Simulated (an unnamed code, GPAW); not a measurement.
# SnPbSe2 (model structure) sheet: optical absorption, part 2 of 2

Wanted: the polarisability per area and the absorbance of a SnPbSe2 (model structure) sheet. The structure is a model built here, which may or may not match a known phase. The cell is first relaxed with the unnamed code.

GPAW 26.7.0; DFT, revPBE, plane-wave PAW (GPAW data sets), scalar-relativistic, RPA, optical limit.

So far: Set-up; Relaxation.

### Step 3. Ground state

The self-consistent density comes first; it also tells whether there is a gap, which decides the occupations and the need for a Drude term.

This step: DFT, revPBE, plane-wave PAW (GPAW data sets), scalar-relativistic, ground state (GPAW 26.7.0).

The cell differs from the one that the last finished run ended in (c 29.892 → 18.910 Å).

Input file gs.py:

```python
from ase import Atoms
from ase.dft.bandgap import bandgap
from gpaw import GPAW, PW, FermiDirac

atoms = Atoms(['Pb', 'Sn', 'Se', 'Se'],
              cell=[[4.524104566400, 0.000000000000, 0.000000000000],
                    [0.000000000000, 4.381055326100, 0.000000000000],
                    [0.000000000000, 0.000000000000, 18.909719780000]],
              scaled_positions=[[0.535768305500, 0.500000000000, 0.574146574200],
                                [0.017717898100, 0.000000000000, 0.427345146300],
                                [0.076054104100, 0.000000000000, 0.572631492200],
                                [0.593843372400, 0.500000000000, 0.425853425800]],
              pbc=[True, True, False])
atoms.calc = GPAW(mode=PW(400), xc='revPBE', kpts={'size': (5, 5, 1), 'gamma': True},
                  occupations=FermiDirac(0.05), maxiter=150, txt='gs.txt')
print('energy (eV)', atoms.get_potential_energy())
print('Fermi level (eV)', atoms.calc.get_fermi_level())
print('valence electrons', atoms.calc.get_number_of_electrons())
print('gap (eV)', bandgap(atoms.calc, output=None)[0])
print('direct gap (eV)', bandgap(atoms.calc, direct=True, output=None)[0])
atoms.calc.write('gs.gpw')
```

The run is started by

```
$ OMP_NUM_THREADS=1 python gs.py
```

Numbers of over 12 decimals in the logs are rounded to 6 here.

The program printed:

```text
__  _  _
 | _ |_)|_||  |
 |__||  | ||/\| - 26.7.0

Versions:
  Python: 3.12.14
  ASE:    3.29.0
  Numpy:  2.5.5
  Scipy:  1.18.1
  Libxc:  7.0.0

Input parameters:
  mode=PW(ecut=400.0),
  kpts=MonkhorstPack(size=(5, 5, 1), gamma=True),
  maxiter=150,
  occupations=Occupations(name='fermi-dirac', width=0.05, fixmagmom=False),
  xc=XC(name='revPBE')

Diagonalizing LCAO Hamiltonian
Converting LCAO to pw mode
    .----------.
   /|          |
  / |          |
 *  |          |
 |  |          |
 |  |          |
 |  |          |
 |  |          |
 |  |          |
 |  |          |
 |  |          |
 |  |   Pb     |
 |  |          |
 |Se|          |
 |  |          |
 |  |    Se    |
 Sn |          |
 |  |          |
 |  |          |
 |  |          |
 |  |          |
 |  |          |
 |  |          |
 |  .----------.
 | /          /
 |/          /
 *----------*

Atoms  # Å, Bohr magnetons
|   | symbol |        x |        y |         z |    initial magnetic moments |
| 0 |     Pb | 2.423872 | 2.190528 | 10.856951 | ( 0.0000,  0.0000,  0.0000) |
| 1 |     Sn | 0.080158 | 0.000000 |  8.080977 | ( 0.0000,  0.0000,  0.0000) |
| 2 |     Se | 0.344077 | 0.000000 | 10.828301 | ( 0.0000,  0.0000,  0.0000) |
| 3 |     Se | 2.686610 | 2.190528 |  8.052769 | ( 0.0000,  0.0000,  0.0000) |

Unit cell  # Å
| periodic |        x |        y |         z |   lengths |    angles |
|      yes | 4.524105 | 0.000000 |  0.000000 |  4.524105 | 90.000000 |
|      yes | 0.000000 | 4.381055 |  0.000000 |  4.381055 | 90.000000 |
|       no | 0.000000 | 0.000000 | 18.909720 | 18.909720 | 90.000000 |

Number of symmetries: 2
Symmetry operations  # r_c * U_cc + t_c -> r_c
|   | kind |            matrix            |
| 0 |  E   |  1, 0, 0,  0, 1, 0,  0, 0, 1 |
| 1 |  σ   |  1, 0, 0,  0,-1, 0,  0, 0, 1 |

BZ-sampling:
  Number of BZ points: 25
  Number of IBZ points: 9

  Monkhorst-Pack size: [5, 5, 1]
  Monkhorst-Pack shift: [0, 0, 0]

K-points  # in reciprocal-cell coordinates
|   |                                coordinates |     weight |
| 0 | (  0.00000000,   0.00000000,   0.00000000) | 0.04000000 |
| 1 | (  0.00000000,   0.20000000,   0.00000000) | 0.08000000 |
| 2 | (  0.00000000,   0.40000000,   0.00000000) | 0.08000000 |
| 3 | (  0.20000000,   0.00000000,   0.00000000) | 0.08000000 |
| 4 | (  0.20000000,   0.20000000,   0.00000000) | 0.16000000 |
| 5 | (  0.20000000,   0.40000000,   0.00000000) | 0.16000000 |
| 6 | (  0.40000000,   0.00000000,   0.00000000) | 0.08000000 |
| 7 | (  0.40000000,   0.20000000,   0.00000000) | 0.16000000 |
| 8 | (  0.40000000,   0.40000000,   0.00000000) | 0.16000000 |

Plane wave coefficients: 6828
Cutoff: 400.0 eV

Spin-components: 1 (collinear spins)
Bands:           26
Projectors:      22
Spin-degeneracy: 2
Datatype:        complex128

Parallelization:
  kpt:    1
  domain: 1
  band:   1

Density:
  Valence electrons: 40.0
  Components: 1
  Grid points: [21 21 90]
  Charge: 0.0  # |e|

Potential:
  Grid points: [21 21 90]

species:
  Pb:
    name:    Lead
    id:
    Z:       82.0
    valence: 14
    core:    68
    charge:  0.0  # [|e|]
    compensation charges:
      type: gauss
      rc: 0.38  # [Å]
      lmax: 2
    cutoffs:
      filter: 2.36  # [Å]
      core: 2.43  # [Å]
    projectors
    | kind |    occ | energy [eV] | rcut [Å] |
    |   6s |  2.000 |     -11.901 |    1.259 |
    |   6p |  2.000 |      -3.435 |    1.275 |
    |   5d | 10.000 |     -21.184 |    1.217 |
    |    s |        |      15.310 |    1.259 |
    |    p |        |      23.776 |    1.275 |
    |    d |        |       6.028 |    1.217 |

    Using partial waves for Pb as LCAO basis

  Sn:
    name:    Tin
    id:
    Z:       50.0
    valence: 14
    core:    36
    charge:  0.0  # [|e|]
    compensation charges:
      type: gauss
      rc: 0.38  # [Å]
      lmax: 2
    cutoffs:
      filter: 2.23  # [Å]
      core: 2.35  # [Å]
    projectors
    | kind |    occ | energy [eV] | rcut [Å] |
    |   5s |  2.000 |     -10.469 |    1.201 |
    |   5p |  2.000 |      -3.642 |    1.270 |
    |   4d | 10.000 |     -25.826 |    1.185 |
    |    s |        |      16.742 |    1.201 |
    |    p |        |      23.569 |    1.270 |
    |    d |        |       1.385 |    1.185 |

    Using partial waves for Sn as LCAO basis

  Se:
    name:    Selenium
    id:
    Z:       34.0
    valence: 6
    core:    28
    charge:  0.0  # [|e|]
    compensation charges:
      type: gauss
      rc: 0.27  # [Å]
      lmax: 2
    cutoffs:
      filter: 1.77  # [Å]
      core: 2.67  # [Å]
    projectors
    | kind |    occ | energy [eV] | rcut [Å] |
    |   4s |  2.000 |     -17.218 |    0.847 |
    |   4p |  4.000 |      -6.473 |    1.005 |
    |    s |        |       9.994 |    0.847 |
    |    p |        |      20.738 |    1.005 |
    |    d |        |       0.000 |    0.847 |

    Using partial waves for Se as LCAO basis

Reference energy: -867518.921812  # eV

eigensolver:
  PPCG
  Converge bands: occupied
  niter=2

density mixing:
  MSR1-Mixer
  Pratt-step length: 0.05
  Maximum mixing coefficient: 0.75
  Old densities: 10
  SVD Regularization: 0.005
  Good broyden scale: 1.0
  Trust region scale: 1.0
  Backstep threshold: 4.0
  History deletion threshold: 6.0
  Fourier metric: weight=20.0, sigma=0.015

occupation numbers:
  Fermi-Dirac:
    width: 0.0500  # eV

poisson solver:
  ecut: 3200.0  # eV

xc functional:
  name: revPBE with 2 nearest neighbor stencil

convergence criteria:
- Maximum [total energy] change in last 3 cyles: 0.0005 eV / valence electron
- Maximum integral of absolute [dens]ity change: 0.0001 electrons / valence electron
- Maximum integral of absolute [eigenst]ate change: 4e-08 eV^2 / valence electron
maximum number of iterations: 150

SCF iterations
|iter     |      energy | eigst |  dens |
|iter:   1||  -15.904808 | -0.20 |       |
|iter:   2||  -15.767488 | -1.89 | -1.20 |
|iter:   3||  -15.352828 | -1.57 | -1.25 |
|iter:   4||  -15.395968 | -2.07 | -1.77 |
|iter:   5||  -15.353939 | -2.30 | -1.91 |
|iter:   6||  -15.350030 | -3.34 | -2.17 |
|iter:   7||  -15.350017c| -4.22 | -2.76 |
|iter:   8||  -15.350063c| -5.50 | -3.28 |
|iter:   9||  -15.350068c| -6.32 | -3.81 |
|iter:  10||  -15.350069c| -7.10 | -4.31c|
|iter:  11||  -15.350069c| -7.68c| -4.84c|

Converged in 11 steps
Energy contributions relative to reference atoms: (reference = -867518.921812)

Energy contributions:
  Kinetic:          29.854139
  Coulomb:         -31.625889
  Zero:             -0.006019
  External:          0.000000
  Xc:              -13.572299
  Entropy:          -0.000001
  Spinorbit:         0.000000
  ----------------------------
  Free energy:     -15.350069
  Extrapolated:    -15.350069

dipole moment: (-23.478985, -30.935457, 0.075974)  # |e|*Ang

Fermi level: -0.766
Eigenvalues  # (at kpt = [0.000, 0.000, 0.000])
| band index |      eig [eV] | occ [0-2] |
|          0 |       -22.459 |     2.000 |
|        ... |               |           |
|         12 |        -8.438 |     2.000 |
|         13 |        -6.797 |     2.000 |
|         14 |        -4.477 |     2.000 |
|         15 |        -4.039 |     2.000 |
|         16 |        -3.984 |     2.000 |
|         17 |        -2.926 |     2.000 |
|         18 |        -2.904 |     2.000 |
|         19 |        -1.954 |     2.000 |
|         20 |         0.425 |     0.000 |
|         21 |         2.052 |     0.000 |
|         22 |         2.410 |     0.000 |
|         23 |         2.824 |     0.000 |
|         24 |         2.940 |     0.000 |
|         25 |         3.224 |     0.000 |

Gap: 1.237 eV
Transition (v -> c):
  (s=0, k=6, n=19, [0.40, 0.00, 0.00]) -> (s=0, k=2, n=20, [0.00, 0.40, 0.00])
Direct/indirect transitions are different
Direct gap: 1.263 eV
Transition at: (s=0, k=6, n=19, [0.40, 0.00, 0.00])
vacuum-level: 3.009  # V

--- standard output ---
energy (eV) -15.350069
Fermi level (eV) -0.765966
valence electrons 40.0
gap (eV) 1.237234
direct gap (eV) 1.263177
```

This step gave:

```
energy                 : -15.35 eV
Fermi energy           : -0.7660 eV
gap on the k-mesh      : 1.237 eV
direct gap on the mesh : 1.263 eV
electrons              : 40
```

There is a gap, 1.24 eV on this mesh (points off the mesh can give less), so no carriers' term is needed.

### Step 4. Bands for the response

The response needs many more empty bands than the density does.

This step: DFT, revPBE, plane-wave PAW (GPAW data sets), scalar-relativistic, bands at fixed density (GPAW 26.7.0).

Input file nscf.py:

```python
from ase.dft.bandgap import bandgap
from gpaw import GPAW, FermiDirac

calc = GPAW('gs.gpw').fixed_density(kpts={'size': (14, 15, 1), 'gamma': True}, nbands=82, convergence={'bands': 76},
                                    occupations=FermiDirac(0.001), txt='nscf.txt')
print('gap (eV)', bandgap(calc, output=None)[0])
print('direct gap (eV)', bandgap(calc, direct=True, output=None)[0])
print('top band over the Fermi level (eV)', min(calc.get_eigenvalues(kpt=k)[75] for k in range(len(calc.get_ibz_k_points()))) - calc.get_fermi_level())
calc.write('full.gpw', mode='all')
```

The run is started by

```
$ OMP_NUM_THREADS=1 python nscf.py
```

The program printed:

```text
Diagonalizing LCAO Hamiltonian
Converting LCAO to pw mode
convergence criteria:
- Maximum integral of absolute [eigenst]ate change: 4e-08 eV^2 / valence electron
maximum number of iterations: 150

SCF iterations
|iter     |      energy | eigst |  dens |
|iter:   1||             | +3.46 |       |
|iter:   2||             | +2.18 |       |
|iter:   3||             | +1.45 |       |
|iter:   4||             | +0.59 |       |
|iter:   5||             | -0.02 |       |
|iter:   6||             | -0.58 |       |
|iter:   7||             | -1.09 |       |
|iter:   8||             | -1.61 |       |
|iter:   9||             | -2.11 |       |
|iter:  10||             | -2.61 |       |
|iter:  11||             | -3.10 |       |
|iter:  12||             | -3.59 |       |
|iter:  13||             | -4.06 |       |
|iter:  14||             | -4.55 |       |
|iter:  15||             | -4.97 |       |
|iter:  16||             | -5.42 |       |
|iter:  17||             | -5.83 |       |
|iter:  18||             | -6.26 |       |
|iter:  19||             | -6.66 |       |
|iter:  20||             | -7.03 |       |
|iter:  21||             | -7.34 |       |
|iter:  22||             | -7.66c|       |
SCF steps: 22
  __  _  _
 | _ |_)|_||  |
 |__||  | ||/\| - 26.7.0

Versions:
  Python: 3.12.14
  ASE:    3.29.0
  Numpy:  2.5.5
  Scipy:  1.18.1
  Libxc:  7.0.0

Input parameters:
  mode=PW(ecut=400.0),
  convergence={'bands': 76},
  gpts=array([21, 21, 90]),
  kpts=MonkhorstPack(size=(14, 15, 1), gamma=True),
  maxiter=150,
  nbands=82,
  occupations=Occupations(name='fermi-dirac', width=0.001, fixmagmom=False),
  parallel={},
  xc=XC(name='revPBE')

--- standard output ---
gap (eV) 1.213222
direct gap (eV) 1.213222
top band over the Fermi level (eV) 15.920916
```

This step gave:

* gap on the k-mesh: 1.213 eV
* direct gap on the mesh: 1.213 eV

### Step 5. Dielectric function, RPA

Local fields let the induced charge screen the field inside the cell, which as a rule lowers ε, most along directions where the density is uneven.

This step: DFT, revPBE, plane-wave PAW (GPAW data sets), scalar-relativistic, RPA, optical limit (GPAW 26.7.0).

Input file df.py:

```python
from gpaw.response.df import DielectricFunction

df = DielectricFunction('full.gpw', frequencies={'type': 'nonlinear', 'domega0': 0.03, 'omega2': 8},
                        ecut=80,
                        eta=0.1,
                        nbands=76,
                        truncation='2D',
                        txt='df.txt')
for direction in ['x', 'y', 'z']:
    df.get_polarizability(xc='RPA', direction=direction, filename=f'df_{direction}.csv')
```

The run is started by

```
$ OMP_NUM_THREADS=1 python df.py
```

The program printed:

```text
Using integrator: PointIntegrator
NonLinearFrequencyDescriptor(from 0.000 to 39.674 eV, 434 points)
Nonperiodic BCs:  [False False  True]
Using integrator: PointIntegrator
NonLinearFrequencyDescriptor(from 0.000 to 39.674 eV, 434 points)
Nonperiodic BCs:  [False False  True]

Calculating chi0 body with:
    Ground state adapter containing:
    Number of spins: 1
    Number of kpoints: 210
    Number of irreducible kpoints: 64
    Number of completely occupied states: 20
    Number of partially occupied states: 20

    Linear response parametrization:
    q_c: [0.0, 0.0, 0.0]
    Number of frequency points: 434
    Planewave cutoff: 80.0
    Number of bands: 76
    Number of planewaves: 619
    Broadening (eta): 0.1

Integrating chi0 body.

Symmetries of q_c:
    Direct symmetries (Uq -> q): 2
    Indirect symmetries (TUq -> q): 2
In total 4 allowed symmetries.

64 groups of equivalent kpoints. 69.523810% reduction.

Integral kind: spectral function

Calculating chi0 optical extensions with:
    Ground state adapter containing:
    Number of spins: 1
    Number of kpoints: 210
    Number of irreducible kpoints: 64
    Number of completely occupied states: 20
    Number of partially occupied states: 20

    Linear response parametrization:
    Number of frequency points: 434
    Planewave cutoff: 80.0
    Number of bands: 76
    Number of planewaves: 619
    Broadening (eta): 0.1
Integrating chi0 head and wings.

Symmetries of q_c:
    Direct symmetries (Uq -> q): 2
    Indirect symmetries (TUq -> q): 2
In total 4 allowed symmetries.

64 groups of equivalent kpoints. 69.523810% reduction.

Integral kind: spectral function wings
```

Read-outs, printed or worked out from the files:

```
static polarisability along x : 7.199 Å
strongest absorbance peak     : 2.849 eV
peak absorbance               : 19.52 %
```

Some rows of df_x.csv (energy; Re and Im without local fields; Re and Im with them):

```text
0.000000, 8.217837, 0.000000, 7.199158, 0.000000
0.460735, 8.567952, 0.165696, 7.497811, 0.141231
0.943989, 10.178547, 0.696115, 8.867998, 0.591276
1.451455, 11.907670, 4.609047, 10.459125, 3.720308
1.984998, 13.658553, 10.340277, 11.913327, 8.234074
2.546682, 4.030363, 13.714093, 4.004370, 11.592689
3.138794, -2.611305, 10.980214, -1.683853, 10.026641
3.763875, -3.759928, 4.572523, -3.561231, 4.334499
4.424758, -3.298725, 2.959823, -3.143264, 2.896387
5.124608, -2.408803, 2.129020, -2.157313, 2.139227
5.866977, -1.239303, 1.214328, -1.370939, 1.167253
6.655862, -0.735865, 1.488603, -0.915389, 1.149562
7.495775, -0.476669, 1.567698, -0.622310, 1.077448
8.391833, -1.377044, 1.536896, -0.872878, 1.214962
9.349861, -0.907475, 1.059058, -0.750155, 0.793889
10.376517, -0.934950, 0.912691, -0.598062, 0.699215
11.479449, -0.940668, 0.575524, -0.660003, 0.681219
12.667487, -0.801146, 0.423984, -0.596562, 0.475462
13.950874, -0.638946, 0.255433, -0.565304, 0.274973
15.341572, -0.514806, 0.199024, -0.424848, 0.197309
```

The absorbance of the free sheet has structure finer than the step of the table below, so its rows give means over 0.5 eV, whole bins alone (the curve runs from 0 to 15.8 eV). Peaks (eV: height): E ∥ x 2.86: 19.5, 8.09: 7.10; E ∥ y 2.82: 19.1, 8.03: 7.08.

Values under the direct gap are tails of Lorentzian lines. The absorbance of the free sheet by photon energy; means over each step:

```csv
photon energy (eV),E ∥ x (%),E ∥ y (%)
0.5,0.0594,0.0579
1.0,0.781,0.450
1.5,3.70,4.12
2.0,9.37,12.0
2.5,15.6,16.0
3.0,17.5,16.9
3.5,12.5,12.0
4.0,9.38,9.64
4.5,7.12,6.76
5.0,6.28,6.51
5.5,4.75,4.94
6.0,4.50,5.22
6.5,4.28,4.95
7.0,4.07,4.65
7.5,4.84,5.15
8.0,6.48,6.32
8.5,5.92,5.60
9.0,5.30,4.90
9.5,4.63,4.36
10.0,4.50,4.07
10.5,4.52,3.97
11.0,4.52,4.10
11.5,4.51,3.89
12.0,4.03,3.68
12.5,3.87,4.00
13.0,3.71,3.48
13.5,3.09,2.75
14.0,2.35,2.27
14.5,2.12,2.02
15.0,1.95,1.90
15.5,1.84,1.76
```

The Im polarisability per area has structure finer than the step of the table below, so its rows give means over 0.5 eV, whole bins alone (the curve runs from 0 to 15.8 eV). Peaks (eV: height): E ∥ x 2.82: 13.5; E ∥ y 2.82: 13.3; E ∥ z 7.67: 0.306, 15.44: 1.32.

Values under the direct gap are tails of Lorentzian lines. Table of Im polarisability per area by photon energy; means over each step:

| photon energy (eV) | E ∥ x (Å) | E ∥ y (Å) | E ∥ z (Å) |
| --- | --- | --- | --- |
| 0.5 | 0.168 | 0.164 | 2.8e-4 |
| 1.0 | 1.13 | 0.665 | 6.2e-4 |
| 1.5 | 3.95 | 4.45 | 0.00140 |
| 2.0 | 8.12 | 10.7 | 0.00257 |
| 2.5 | 11.7 | 12.1 | 0.00665 |
| 3.0 | 11.3 | 10.9 | 0.0101 |
| 3.5 | 6.56 | 6.27 | 0.0134 |
| 4.0 | 4.08 | 4.22 | 0.0157 |
| 4.5 | 2.70 | 2.55 | 0.0218 |
| 5.0 | 2.11 | 2.19 | 0.0370 |
| 5.5 | 1.43 | 1.49 | 0.0430 |
| 6.0 | 1.23 | 1.44 | 0.0389 |
| 6.5 | 1.08 | 1.26 | 0.0528 |
| 7.0 | 0.952 | 1.10 | 0.0934 |
| 7.5 | 1.07 | 1.14 | 0.220 |
| 8.0 | 1.36 | 1.33 | 0.212 |
| 8.5 | 1.16 | 1.10 | 0.137 |
| 9.0 | 0.980 | 0.904 | 0.157 |
| 9.5 | 0.803 | 0.754 | 0.152 |
| 10.0 | 0.741 | 0.668 | 0.177 |
| 10.5 | 0.708 | 0.618 | 0.204 |
| 11.0 | 0.676 | 0.611 | 0.212 |
| 11.5 | 0.646 | 0.554 | 0.278 |
| 12.0 | 0.550 | 0.500 | 0.339 |
| 12.5 | 0.507 | 0.524 | 0.363 |
| 13.0 | 0.466 | 0.437 | 0.411 |
| 13.5 | 0.372 | 0.330 | 0.519 |
| 14.0 | 0.270 | 0.261 | 0.704 |
| 14.5 | 0.235 | 0.224 | 0.814 |
| 15.0 | 0.209 | 0.203 | 1.04 |
| 15.5 | 0.190 | 0.182 | 1.26 |

Re polarisability per area against photon energy:

```csv
photon energy (eV),E ∥ x (Å),E ∥ y (Å),E ∥ z (Å)
0.0,7.20,7.59,0.411
0.5,7.56,7.95,0.412
1.0,9.19,9.46,0.414
1.5,10.2,10.4,0.418
2.0,11.7,10.3,0.423
2.5,4.29,3.65,0.431
3.0,-2.16,-2.95,0.436
3.5,-4.16,-4.18,0.444
4.0,-2.80,-3.29,0.454
4.5,-2.93,-2.72,0.465
5.0,-1.95,-1.89,0.486
5.5,-1.74,-1.64,0.484
6.0,-1.13,-1.24,0.502
6.5,-0.965,-1.07,0.544
7.0,-0.763,-1.02,0.576
7.5,-0.621,-0.779,0.636
8.0,-0.473,-0.693,0.432
8.5,-0.850,-0.892,0.498
9.0,-0.880,-1.06,0.507
9.5,-0.724,-0.830,0.533
10.0,-0.724,-0.796,0.572
10.5,-0.621,-0.681,0.571
11.0,-0.571,-0.637,0.606
11.5,-0.668,-0.654,0.662
12.0,-0.601,-0.547,0.669
12.5,-0.638,-0.623,0.636
13.0,-0.664,-0.688,0.736
13.5,-0.649,-0.624,0.767
14.0,-0.561,-0.543,0.782
14.5,-0.503,-0.490,0.679
15.0,-0.453,-0.444,0.690
15.5,-0.406,-0.395,0.223
```

### Step 6. Summary of results

| Property | Result |
| --- | --- |
| static polarisability along x | 7.20 Å |
| strongest absorbance peak | 2.85 eV |
| peak absorbance | 19.5 % |

In words: At this level (revPBE, RPA) the SnPbSe2 sheet has a static in-plane polarisability of 7.20 Å and absorbs 14.1 % of green light at normal incidence (E ∥ x). In the base run the highest peak of the absorbance is 19.5 % of normally incident light, at 2.85 eV (E ∥ x, up to 16 eV). On the mesh the gap is 1.21 eV and the least direct gap 1.21 eV. Excitons and phonon-assisted transitions are missing; revPBE gaps are as a rule too small, which pulls the onset down and the polarisability up, while the missing spin-orbit coupling works the other way with such heavy atoms. Spin-orbit coupling is left out although heavy atoms are present. The sum runs over mesh points, so small or evenly spaced maxima can still be ripples of the mesh. The curves end at 16 eV, about where the summed bands run out. GPAW gives the polarisability directly, with the Coulomb interaction cut off across the sheet.

[Machine, clock and banner lines and Python warnings are left out of the logs.]

[Logs are printed without paths, hosts, clocks, repeated set-up lines and the standing remarks that a program may print on its own settings, such as how far it seeks lower states.]

[Hosts, paths, dates, database ids (printed as entryN), source tags and the programs' standing remarks are cut or masked in the printed files.]
